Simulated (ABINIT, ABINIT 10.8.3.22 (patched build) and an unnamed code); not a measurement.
# MgO (Fm-3m): one GW calculation in two programs

Wanted: a cross-check of GW on MgO (Fm-3m) between programs and kinds of potentials.

Method: PBE and many-body steps on it, plane waves, in ABINIT 10.8.3.22 (patched build) and the unnamed code.

## (1) Set-up

Symmetry: Fm-3m, No. 225, cubic system. Conventional cell: a = 4.194 Å, b = 4.194 Å, c = 4.194 Å, α = 90.00°, β = 90.00°, γ = 90.00°. Nearest to Mg lie 6 O at 2.10 Å. Nearest to O lie 6 Mg at 2.10 Å. Farther neighbours and most contacts between anions are not listed.

The cell and positions are those that the Materials Project relaxed with its own functionals (PBE, PBE+U or r2SCAN), kept fixed.

## (2) Empty states on the mesh, 4×4×4 mesh, 69 bands

This step: ABINIT 10.8.3.22 (patched build); DFT, PBE, plane waves, norm-conserving pseudopotentials.

The sums over transitions need many empty states on a uniform mesh; this step solves for them.

The input, run.abi:

```
acell 3*1.0 Angstrom
rprim 
  -0.000000000000 2.097001392700 2.097001392700
  2.097001392700 -0.000000000000 2.097001392700
  2.097001392700 2.097001392700 -0.000000000000
ntypat 2
znucl 12 8
natom 2
typat 1 2
xred 
  0.000000000000 0.000000000000 0.000000000000
  0.500000000000 0.500000000000 0.500000000000
pp_dirpath "pseudos"
pseudos "Mg.upf, O.upf"
ecut 38
ngkpt 4 4 4
nshiftk 1
shiftk 0 0 0
kptopt 1
chksymbreak 0
iscf -2
irdden 1
istwfk *1
nband 69
nbdbuf 6
tolwfr 1e-09
nstep 60
prtvol 0
indata_prefix "in"
outdata_prefix "out"
tmpdata_prefix "tmp"
```

Launch:

```console
abinit run.abi > log
```

Numbers of over 12 decimals in the logs are rounded to 6 here.

What it wrote:

```text
.Version 10.8.3.22 of ABINIT. v10.8.2 released Aug 2026.

 Symmetries : space group Fm -3 m (#225); Bravais cF (face-center cubic)
[... echo of the input left out ...]
== DATASET  1 ==================================================================
-   mpi_nproc: 1, omp_nthreads: -1 (-1 if OMP is not activated)

--- !DatasetInfo
iteration_state: {dtset: 1, }
dimensions: {natom: 2, nkpt: 8, mband: 69, nsppol: 1, nspinor: 1, nspden: 1, mpw: 1411, }
cutoff_energies: {ecut:  38.0, pawecutdg:  -1.0, }
[...]
3.26891    3.36078    3.36078    3.36078    3.39551    3.39551    3.40039    3.40039
   3.40039    3.45088    3.46931    3.74112    3.74112    3.74112    4.29325    4.29325
   4.29325    4.36236    4.36236    4.51767    5.06734
 prteigrs : prtvol=0 or 1, do not print more k-points.

== END DATASET(S) ==============================================================
================================================================================

 -outvars: echo values of variables after computation  --------
            nband          69
             nkpt           8
          spgroup         225
 [... the other variables as echoed above ...]

 Calculation completed.
```

The job ended after 13 s (1 MPI rank of Arm Neoverse V1, shared host; peak memory 0.07 GiB).

This step gave:

```
gap                                                           : 4.895 eV
k of the valence top                                          : 0, 0, 0
k of the conduction bottom                                    : 0, 0, 0
least direct gap                                              : 4.895 eV
k points computed                                             : 8
lowest point of the top converged band, above the valence top : 106.6488 eV
```

On this mesh the gap is 4.895 eV.

The density comes from a self-consistent run that is not shown.

## (3) Screening, 4×4×4 mesh, 30 bands, screening to 141.5 eV

The RPA dielectric matrix is built and inverted for each q.

This step: RPA screening on PBE, plane waves, norm-conserving pseudopotentials.

run.abi: that of step 2 with these lines changed.

```diff
@@ -20,10 +20,11 @@
 chksymbreak 0
-iscf -2
-irdden 1
 istwfk *1
-nband 69
-nbdbuf 6
-tolwfr 1e-09
-nstep 60
-prtvol 0
+occopt 1
+irdwfk 1
+optdriver 3
+nband 30
+ecuteps 5.2
+inclvkb 2
+awtr 1
+symchi 1
 indata_prefix "in"
```

Launch:

```console
abinit run.abi > log
```

What it wrote:

```text
.Version 10.8.3.22 of ABINIT. v10.8.2 released Aug 2026.

 Symmetries : space group Fm -3 m (#225); Bravais cF (face-center cubic)
[... echo of the input left out ...]
== DATASET  1 ==================================================================
-   mpi_nproc: 1, omp_nthreads: -1 (-1 if OMP is not activated)

--- !DatasetInfo
iteration_state: {dtset: 1, }
dimensions: {natom: 2, nkpt: 8, mband: 30, nsppol: 1, nspinor: 1, nspden: 1, mpw: 1411, }
cutoff_energies: {ecut:  38.0, pawecutdg:  -1.0, }
electrons: {nelect:   1.60000000E+01, charge:   0.00000000E+00, occopt:   1.00000000E+00, tsmear:   1.00000000E-02, }

 SCREENING: Calculation of the susceptibility and dielectric matrices

 Based on a program developped by R.W. Godby, V. Olevano, G. Onida, and L. Reining.
 Incorporated in ABINIT by V. Olevano, G.-M. Rignanese, and M. Torrent.
.Using double precision arithmetic ; gwpc =  8

[... cell and pseudopotentials left out ...]
--------------------------------------------------------------------------------

 ==== K-mesh for the wavefunctions ====
 Number of points in the irreducible wedge :     8
[... list of points left out ...]
 Together with 48 symmetry operations and time-reversal symmetry
 yields    64 points in the full Brillouin Zone.

 ==== Q-mesh for the screening function ====
 Number of points in the irreducible wedge :     8
[... list of points left out ...]
 Together with 48 symmetry operations and time-reversal symmetry
 yields    64 points in the full Brillouin Zone.

 setmesh: FFT mesh size selected  =    24x   24x   24
          total number of points  =        13824

 vcoul_init : cutoff-mode = AUXILIARY_FUNCTION
 q-points for optical limit:   1
     1)      0.000010    0.000020    0.000030

- screening: taking advantage of time-reversal symmetry
- Maximum band index for partially occupied states nbvw = 8
- Remaining bands to be divided among processors   nbcw = 22
- Number of bands treated by each node ~22

 Number of electrons calculated from density =   16.0000; Expected =   16.0000
 average of density, n =  0.128557
 r_s =    1.2291
 omega_plasma =   34.5863 [eV]

 calculating chi0 at frequencies [eV] :
  1    0.000000E+00    0.000000E+00
  2    0.000000E+00    3.458631E+01

--------------------------------------------------------------------------------
  q-point number  1        q = ( 0.000000, 0.000000, 0.000000) [r.l.u.]
--------------------------------------------------------------------------------
[... chi0 elements left out ...]
 For q-point:  0.000010 0.000020 0.000030
  dielectric constant =   3.1841
  dielectric constant without local fields =   3.3875

  Average fulfillment of the sum rule on Im[epsilon] for q-point    1 :     32.12  [%]
[... wings left out ...]
  q-point number  2        q = ( 0.250000, 0.000000, 0.000000) [r.l.u.]
--------------------------------------------------------------------------------
[... chi0 elements left out ...]
  Average fulfillment of the sum rule on Im[epsilon] for q-point    2 :     50.68  [%]

 [... 6 further q-points ...]
```

It took 7 s on 1 MPI rank; peak memory 0.12 GiB.

Numbers from this step:

```
ε∞ with local fields, on this mesh, along the program's q direction : 3.184
the same without local fields                                       : 3.388
plasma frequency                                                    : 34.59 eV
plane waves in the screening matrix                                 : 65
```

Local fields lower ε∞ by 6 %. On a Γ-centred mesh this coarse the value itself is usually too large, while a short band sum pulls it down.

## (4) ABINIT, norm-conserving, Godby-Needs plasmon pole

The self-energy is evaluated for the states that the input lists, and the levels follow from it, in one-shot runs by the linearised quasiparticle equation.

This step: G0W0 on PBE, plane waves, norm-conserving pseudopotentials.

run.abi: that of step 3 with these lines changed.

```diff
@@ -23,8 +23,15 @@
 irdwfk 1
-optdriver 3
+optdriver 4
 nband 30
+gwcalctyp 0
+ecutsigx 38
+symsigma 1
+nkptgw 1
+kptgw 
+  0.0000000000 0.0000000000 0.0000000000
+bdgw 
+  6 12
 ecuteps 5.2
-inclvkb 2
-awtr 1
-symchi 1
+irdscr 1
+ppmodel 1
 indata_prefix "in"
```

Launch:

```console
abinit run.abi > log
```

What it wrote:

```text
.Version 10.8.3.22 of ABINIT. v10.8.2 released Aug 2026.

 Symmetries : space group Fm -3 m (#225); Bravais cF (face-center cubic)
[... echo of the input left out ...]
== DATASET  1 ==================================================================
-   mpi_nproc: 1, omp_nthreads: -1 (-1 if OMP is not activated)

--- !DatasetInfo
iteration_state: {dtset: 1, }
dimensions: {natom: 2, nkpt: 8, mband: 30, nsppol: 1, nspinor: 1, nspden: 1, mpw: 1411, }
cutoff_energies: {ecut:  38.0, pawecutdg:  -1.0, }
electrons: {nelect:   1.60000000E+01, charge:   0.00000000E+00, occopt:   1.00000000E+00, tsmear:   1.00000000E-02, }

 SIGMA: Calculation of the GW corrections

 Based on a program developped by R.W. Godby, V. Olevano, G. Onida, and L. Reining.
 Incorporated in ABINIT by V. Olevano, G.-M. Rignanese, and M. Torrent.
.Using double precision arithmetic ; gwpc =  8

[... cell and pseudopotentials left out ...]
--------------------------------------------------------------------------------

 ==== K-mesh for the wavefunctions ====
 Number of points in the irreducible wedge :     8
[... list of points left out ...]
 Together with 48 symmetry operations and time-reversal symmetry
 yields    64 points in the full Brillouin Zone.

 ==== Q-mesh for screening function ====
 Number of points in the irreducible wedge :     8
[... list of points left out ...]
 Together with 48 symmetry operations and time-reversal symmetry
 yields    64 points in the full Brillouin Zone.

 vcoul_init : cutoff-mode = AUXILIARY_FUNCTION
 q-points for optical limit:   1
     1)      0.000010    0.000020    0.000030
 setmesh: FFT mesh size selected  =    32x   32x   32
          total number of points  =        32768

 Number of electrons calculated from density =   16.0000; Expected =   16.0000
 average of density, n =  0.128557
 r_s =    1.2291
 omega_plasma =   34.5863 [eV]

 === KS Band Gaps ===
  >>>> For spin  1
   Minimum direct gap =   4.8948 [eV], located at k-point      :   0.0000  0.0000  0.0000
   Fundamental gap    =   4.8948 [eV], Top of valence bands at :   0.0000  0.0000  0.0000
                                       Bottom of conduction at :   0.0000  0.0000  0.0000
 SIGMA fundamental parameters:
 PLASMON POLE MODEL  1
 number of plane-waves for SigmaX                 1411
 number of plane-waves for SigmaC and W             65
 number of plane-waves for wavefunctions          1411
 number of bands                                    30
 number of independent spin polarizations            1
 number of spinorial components                      1
 number of k-points in IBZ                           8
 number of q-points in IBZ                           8
 number of symmetry operations                      48
 number of k-points in BZ                           64
 number of q-points in BZ                           64
 number of frequencies for dSigma/dE                 9
 frequency step for dSigma/dE [eV]                0.25
 number of omega for Sigma on real axis              0
 max omega for Sigma on real axis  [eV]           0.00
 zcut for avoiding poles [eV]                     0.10

 EPSILON^-1 parameters (SCR file):
 dimension of the eps^-1 matrix on file             65
 dimension of the eps^-1 matrix used                65
 number of plane-waves for wavefunctions          1411
 number of bands                                    30
 number of q-points in IBZ                           8
 number of frequencies                               2
 number of real frequencies                          1
 number of imag frequencies                          1

 matrix elements of self-energy operator (all in [eV])

 Perturbative Calculation

--- !SelfEnergy_ee
iteration_state: {dtset: 1, }
kpoint     : [   0.000,    0.000,    0.000, ]
spin       : 1
KS_gap     :    4.895
QP_gap     :    7.003
Delta_QP_KS:    2.108
data: !SigmaeeData |
     Band     E0 <VxcDFT>   SigX SigC(E0)      Z dSigC/dE  Sig(E)    E-E0       E
        6   4.841 -20.158 -25.612   4.441   0.810  -0.234 -20.979  -0.822   4.019
        7   4.841 -20.158 -25.612   4.441   0.810  -0.234 -20.979  -0.822   4.019
        8   4.841 -20.158 -25.612   4.441   0.810  -0.234 -20.979  -0.822   4.019
        9   9.736 -13.556  -8.781  -3.274   0.856  -0.168 -12.270   1.286  11.022
       10  20.877  -9.636  -3.703  -4.153   0.860  -0.162  -8.105   1.532  22.409
       11  20.877  -9.636  -3.703  -4.153   0.860  -0.162  -8.105   1.532  22.409
       12  20.877  -9.636  -3.703  -4.153   0.860  -0.162  -8.105   1.532  22.409

== END DATASET(S) ==============================================================
================================================================================

 -outvars: echo values of variables after computation  --------
           etotal      0.0000000000E+00
            nband          30
             nkpt           8
          spgroup         225
 [... the other variables as echoed above ...]

 Calculation completed.
```

Wall time 2.4 s (1 MPI rank); peak memory 0.12 GiB.

Numbers from this step:

- G0W0 gap on the points computed: 7.003 eV
- starting gap on the mesh: 4.895 eV
- k of the valence top: 0, 0, 0
- k of the conduction bottom: 0, 0, 0
- Z at the valence top: 0.81
- Z at the conduction bottom: 0.856
- least direct G0W0 gap on the computed points: 7.003 eV

The gap on the mesh goes from 4.89 eV to 7.00 eV, a correction of +2.11 eV.

## (5) Screening, 4×4×4 mesh, 30 bands, screening to 141.5 eV

This step: RPA screening on PBE, plane waves, norm-conserving pseudopotentials.

run.abi: that of step 4 with these lines changed.

```diff
@@ -23,15 +23,14 @@
 irdwfk 1
-optdriver 4
+optdriver 3
 nband 30
-gwcalctyp 0
-ecutsigx 38
-symsigma 1
-nkptgw 1
-kptgw 
-  0.0000000000 0.0000000000 0.0000000000
-bdgw 
-  6 12
 ecuteps 5.2
-irdscr 1
-ppmodel 1
+inclvkb 2
+awtr 1
+symchi 1
+gwcalctyp 2
+nfreqre 16
+freqremax 40 eV
+nfreqim 8
+spmeth 1
+nomegasf 120
 indata_prefix "in"
```

Launch:

```console
abinit run.abi > log
```

What it wrote:

```text
.Version 10.8.3.22 of ABINIT. v10.8.2 released Aug 2026.

 Symmetries : space group Fm -3 m (#225); Bravais cF (face-center cubic)
[... echo of the input left out ...]
== DATASET  1 ==================================================================
-   mpi_nproc: 1, omp_nthreads: -1 (-1 if OMP is not activated)

--- !DatasetInfo
iteration_state: {dtset: 1, }
dimensions: {natom: 2, nkpt: 8, mband: 30, nsppol: 1, nspinor: 1, nspden: 1, mpw: 1411, }
cutoff_energies: {ecut:  38.0, pawecutdg:  -1.0, }
electrons: {nelect:   1.60000000E+01, charge:   0.00000000E+00, occopt:   1.00000000E+00, tsmear:   1.00000000E-02, }

 SCREENING: Calculation of the susceptibility and dielectric matrices

 Based on a program developped by R.W. Godby, V. Olevano, G. Onida, and L. Reining.
 Incorporated in ABINIT by V. Olevano, G.-M. Rignanese, and M. Torrent.
.Using double precision arithmetic ; gwpc =  8

[... cell and pseudopotentials left out ...]
--------------------------------------------------------------------------------

 ==== K-mesh for the wavefunctions ====
 Number of points in the irreducible wedge :     8
[... list of points left out ...]
 Together with 48 symmetry operations and time-reversal symmetry
 yields    64 points in the full Brillouin Zone.

 ==== Q-mesh for the screening function ====
 Number of points in the irreducible wedge :     8
[... list of points left out ...]
 Together with 48 symmetry operations and time-reversal symmetry
 yields    64 points in the full Brillouin Zone.

 setmesh: FFT mesh size selected  =    24x   24x   24
          total number of points  =        13824

 vcoul_init : cutoff-mode = AUXILIARY_FUNCTION
 q-points for optical limit:   1
     1)      0.000010    0.000020    0.000030

- screening: taking advantage of time-reversal symmetry
- Maximum band index for partially occupied states nbvw = 8
- Remaining bands to be divided among processors   nbcw = 22
- Number of bands treated by each node ~22

 Number of electrons calculated from density =   16.0000; Expected =   16.0000
 average of density, n =  0.128557
 r_s =    1.2291
 omega_plasma =   34.5863 [eV]

 calculating chi0 at frequencies [eV] :
  1    0.000000E+00    0.000000E+00
  2    2.666667E+00    0.000000E+00
  3    5.333333E+00    0.000000E+00
[...]
23    0.000000E+00    8.808531E+01
 24    0.000000E+00    1.240251E+02

--------------------------------------------------------------------------------
  q-point number  1        q = ( 0.000000, 0.000000, 0.000000) [r.l.u.]
--------------------------------------------------------------------------------
[... chi0 elements left out ...]
  [... further frequencies ...]

 No. of calculated frequencies >  15, stop printing
 For q-point:  0.000010 0.000020 0.000030
  dielectric constant =   3.1929
  dielectric constant without local fields =   3.3974

  Average fulfillment of the sum rule on Im[epsilon] for q-point    1 :     32.12  [%]
[... wings left out ...]
  q-point number  2        q = ( 0.250000, 0.000000, 0.000000) [r.l.u.]
--------------------------------------------------------------------------------
[... chi0 elements left out ...]
  [... further frequencies ...]

 No. of calculated frequencies >  15, stop printing
  Average fulfillment of the sum rule on Im[epsilon] for q-point    2 :     50.68  [%]

 [... 6 further q-points ...]
```

Elapsed: 8.1 s, on 1 MPI rank; peak memory 0.13 GiB.

This step gave:

- ε∞ with local fields, on this mesh, along the program's q direction: 3.193
- the same without local fields: 3.397
- plasma frequency: 34.59 eV
- plane waves in the screening matrix: 65

(Continued in part 2 of 2.)

[Paths, hosts, dates, memory and timing lines, banners, echoed tables and standing remarks are left out of the program output.]

[Logs are printed without paths, hosts, clocks, repeated set-up lines and the standing remarks that a program may print on its own settings, such as how far it seeks lower states.]

[Runs of the session that timed out or met a known fault of the program may be left out.]

[Hosts, paths, dates, database ids (printed as entryN), source tags and the programs' standing remarks are cut or masked in the printed files.]

[G0W0 gaps are taken among the corrected bands and points alone; a level outside them can change the order at an edge.]

[Where the unnamed code stands beside ABINIT at settings called matched, ABINIT's density can come from a denser mesh and the files from another edition; pairs whose starting gaps differed by over 0.03 eV were left out, so agreement reads better than it is.]
